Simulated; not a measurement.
# V_C-H (+3) in a 54-atom cell of SiC (F-43m), part 2 of 2

Wanted: the geometry of V_C-H at charge +3 in SiC (F-43m), and the states that it brings. We take a cell of 54 host atoms with 1 C taken out and 1 H put in.

Plane-wave PAW DFT, r2SCAN; relaxation and single points of a defect supercell at fixed charge in a uniform background.

So far. Step 2 (Relaxation, r2SCAN): Neighbours of the added atoms: H54: Si28 1.81, Si27 2.22, Si32 2.27 Å.

**3. Single point**

Level of this step: plane-wave PAW DFT, r2SCAN; single point of a charged defect supercell on the structure relaxed with r2SCAN; PAW set soft_1.

This run also reports how far each state near the gap is spread.

qp3.point/input.yaml reads:

```yaml
crystal:
  checkpoint: "../qp3.relax.run"
  host: checkpoint
total_charge: 3
basis:
  ecutwfc: 500
  xc_grid: 2
hamiltonian:
  xc: r2scan
  pseudopotentials: { kind: paw, paw: { folder: soft_1 } }
kpoints:
  mp_grid: { grid: [2, 2, 2], shift: [0.5, 0.5, 0.5] }
scf:
  occupations: { method: fixed }
  max_iter: 100
output:
  forces: true
  eigenvalues: true
  charged_corrections:
    epsilon: 7.06
    static_epsilon: 10.43
    defect_position: [0.416667, 0.416667, 0.416667]
  eigenstates: { localisation: true }
  populations: true
checkpoint:
  read: "../qp3.relax.run"
  write: "../qp3.point.run"
  compress: false
  write_wavefunctions: false
  write_every: 100000
```

Launch:

```sh
$ dft run input.yaml --threads 4 --pin off --max-ram 7536MiB --backend cpu --events-out ev --progress --plain --runs-dir out
```

Numbers of over 12 decimals in the logs are rounded to 6 here.

The program printed:

```text
[...]
crystal.checkpoint: the structure is that of <dir>, a `relax` run, at its step 9: its result, under r2scan at a charge of 3 e; 54 atoms read, 0 with a starting moment; crystal.structure_sha256 for this input is
[...]
Crystal: 54 atoms, lattice volume = 558.142 Å³
Basis set: ecut = 500 eV, 14163 PW (Γ), exchange–correlation on 144×144×144 points (8 copies of the dense FFT grid, shifted against one another)
Bands: 159, of which v1, the nominal top of the filled ones, is band 105 counted from 1 (104 counted from 0)
Symmetry: 1 space group operations
[...]
k-points: 4 of 8 (time reversal used)
[...]
Stability of the state it starts from, as read at its close in the unpolarized treatment: not read negative (Ritz values of 1 − χ₀K, real part plus size of imaginary part, from 0.98 to 1.5, by its mixing steps under no symmetry)
[...]
SCF iter   1: F=—  HF=-23857.149206 eV  |F-HF|=—  |Δ(HF+E_count)|=         —  Δρ=4.20e-7  dr2=8.39e-10  dr2_τ=1.58e-11  ethr=1.27e-12  ⟨swp⟩=3.0  Hψ=1474  notcnv=0
[...]
SCF iter   2: F=-23857.149206 eV  HF=-23857.149206 eV  |F-HF|=2.62e-10  |Δ(HF+E_count)|=  4.40e-10  Δρ=2.64e-7  dr2=3.44e-10  dr2_τ=4.30e-12  ethr=1.00e-12  ⟨swp⟩=2.0  Hψ=966  notcnv=0
SCF 1 converged in 2 iterations: F = -23857.149206 eV  dr2 = 3.44e-10
[...]
SCF converged after 2 iterations
Free energy (F): -23857.149206 eV
[...]
Internal energy: -23857.149206 eV  (E = F + TS)
E sigma→0 (E₀):  -23857.149206 eV
Fermi energy:    9.051323 eV
[...]
--- Forces (eV/Å), atoms counted from 1 ---
  atom   1  Si     0.00003323     0.00014812    -0.00010295
  atom   2  C      0.00035882    -0.00009378    -0.00030796
  [... 9 atoms left out ...]
  atom  12  C     -0.00097446    -0.00088716     0.00174318
  [... 11 atoms left out ...]
  atom  24  C     -0.00083060    -0.00062615     0.00201102
  [... 1 atom left out ...]
  atom  26  C      0.00132609     0.00011564    -0.00387087
  atom  27  Si    -0.00233920    -0.00147163     0.00217748
  atom  28  Si     0.00106759     0.00008104    -0.00121937
  atom  29  C     -0.00173419    -0.00066026    -0.00028755
  [... 2 atoms left out ...]
  atom  32  Si    -0.00169501    -0.00139928     0.00259860
  [... 10 atoms left out ...]
  atom  43  C      0.00128485     0.00141451    -0.00190634
  atom  44  Si    -0.00139422    -0.00296839     0.00163589
  [... 9 atoms left out ...]
  atom  54  H     -0.00069294     0.00135893     0.00201404
  max |Σ_I F_I| component: 2.70e-3 eV/Å
--- Charged-cell corrections in eV (Makov–Payne, q = +3.000 e, ε = 7.060 of the electrons, 10.430 with the ions) ---
[...]
E_corr1          = +3.219717  (monopole, q²α_M/2εL)
  F Makov-Payne    = n/a  (the rows are of the electrons' constant alone; dft place-levels tells what screens the charge)
[...]
--- Band table (eV) ---
[...]
[... further k-points left out ...]
--- Löwdin populations: 54 sites ---
  site symbol       q [e]
     0     Si      2.9066
     1      C      4.9462
  [... 9 atoms left out ...]
    11      C      4.9260
  [... 11 atoms left out ...]
    23      C      4.9260
  [... 1 atom left out ...]
    25      C      4.9229
    26     Si      2.8973
    27     Si      2.9555
    28      C      4.9242
  [... 2 atoms left out ...]
    31     Si      2.8916
  [... 10 atoms left out ...]
    42      C      4.9249
    43     Si      2.8912
  [... 9 atoms left out ...]
    53      H      1.1564
  spilling = 0.009962 (of n_electrons = 210.000000)
```

It took 20 s on 4 threads of Arm Neoverse V1, shared host; peak memory 2.3 GiB; 79 s of CPU time.

States next to the filling edge at the first k-point, on the run's own zero (eigenstates.tsv). The participation number counts the atoms that a state is spread over, of 54; bands count from 0.

```csv
spin,band,energy (eV),occupation,participation,largest share on,share
both,99,8.378,2.00,38.1,C49,0.04
both,100,8.478,2.00,30.1,C53,0.07
both,101,8.524,2.00,37.1,C49,0.05
both,102,8.534,2.00,37.1,C41,0.05
both,103,9.040,2.00,30.7,C51,0.05
both,104,9.051,2.00,30.6,C6,0.05
both,105,11.249,0.00,12.3,Si27,0.20
both,106,11.602,0.00,20.3,Si44,0.10
both,107,11.774,0.00,21.5,Si32,0.12
both,108,12.068,0.00,36.4,Si28,0.09
both,109,12.402,0.00,43.7,H54,0.06
```

Under r2SCAN at the first k-point of a 2×2×2 shifted mesh, the highest filled state is spread over 31 of 54 atoms, and the lowest empty one, 2.20 eV above it, is spread over 12 of 54 atoms.

Valence electrons by atom (Löwdin), nearest atoms first, with the excess over far atoms of the same element, which can also hold differences between inequivalent host sites (the log counts sites from 0):

```csv
atom,distance from the centre (Å),electrons,excess
H54,0.24,1.156,-
Si28,2.05,2.955,0.049
Si27,2.16,2.897,-0.010
Si44,2.17,2.891,-0.016
Si32,2.18,2.892,-0.015
C24,3.07,4.926,-0.022
C26,3.07,4.923,-0.025
C29,3.07,4.924,-0.023
```

From the caveats of place-levels on the r2SCAN run of this state at a 2×2×2 shifted mesh, each cut to its opening words:

- charge +3: it parts from the run at its places by a charge that spreads by about 1.8 Å along one vector (1.3 Å or more is wide), by its potential at epsilon 7.06, taken [...]
- charge +3: its alignment with the host at atomic sites is doubtful: the mean over the far sites moves by -0.3909 eV from their farther parts to their nearer, more than [...]

**4. What came out**

| Item | Value |
| --- | --- |
| charge | +3 |
| total moment | none, the run has no spin polarisation |
| energy gained in the first finished relaxation of this state as set up | 3.32 eV, from the start as set up |
| largest displacement from the places given at the start | 0.29 Å |
| atoms nearest to the centre | H 0.24, Si 2.05, Si 2.16, Si 2.17, Si 2.18, C 3.07, C 3.07, C 3.07, C 3.07, C 3.07, C 3.07, C 3.07, C 3.08, C 3.08 Å |
| highest filled state at the first k-point | spread over 31 of 54 atoms |
| lowest empty state at the first k-point | 2.20 eV above it, spread over 12 of 54 atoms |

In words: At charge +3 the cell relaxes by 3.32 eV from its start (a figure that depends in part on that start) in its first finished relaxation; after the last one (r2SCAN) atoms stand up to 0.29 Å from the places given at the start; at the first k-point the highest filled state is spread over 31 of 54 atoms and the lowest empty one lies 2.20 eV above it. place-levels (r2SCAN) holds charge +3 at 0 μB (lowest) and 2 μB (1.42 eV over the lowest), and puts (+4/+3) at -0.02 eV (with band filling) and (+3/+2) at 0.39 eV above the valence top, with a gap of 1.71 eV. The energy fell by 3.316 eV from the randomly displaced start; against the sites as typed, Si44 ends farthest off, by 0.29 Å, once the mean shift is taken out. Against a neutral run at the same places, place-levels reads the difference in charge as wide (1.79 Å where it is widest against the cell, wide from 1.31 Å); the carrier so read can be that of either run. Limits: r2SCAN makes the gap too small and tends to spread out bound carriers.

[Logs are printed without paths, hosts, clocks, repeated set-up lines and the standing remarks that a program may print on its own settings, such as how far it seeks lower states.]

[Hosts, paths, dates, database ids (printed as entryN), source tags and the programs' standing remarks are cut or masked in the printed files.]

[A defect's name tells the site on which it was built; relaxed atoms can leave that site.]

[For some hosts the program warned that the k-mesh of the response run may be too coarse for force constants and the static dielectric constant; such warnings are not shown here.]
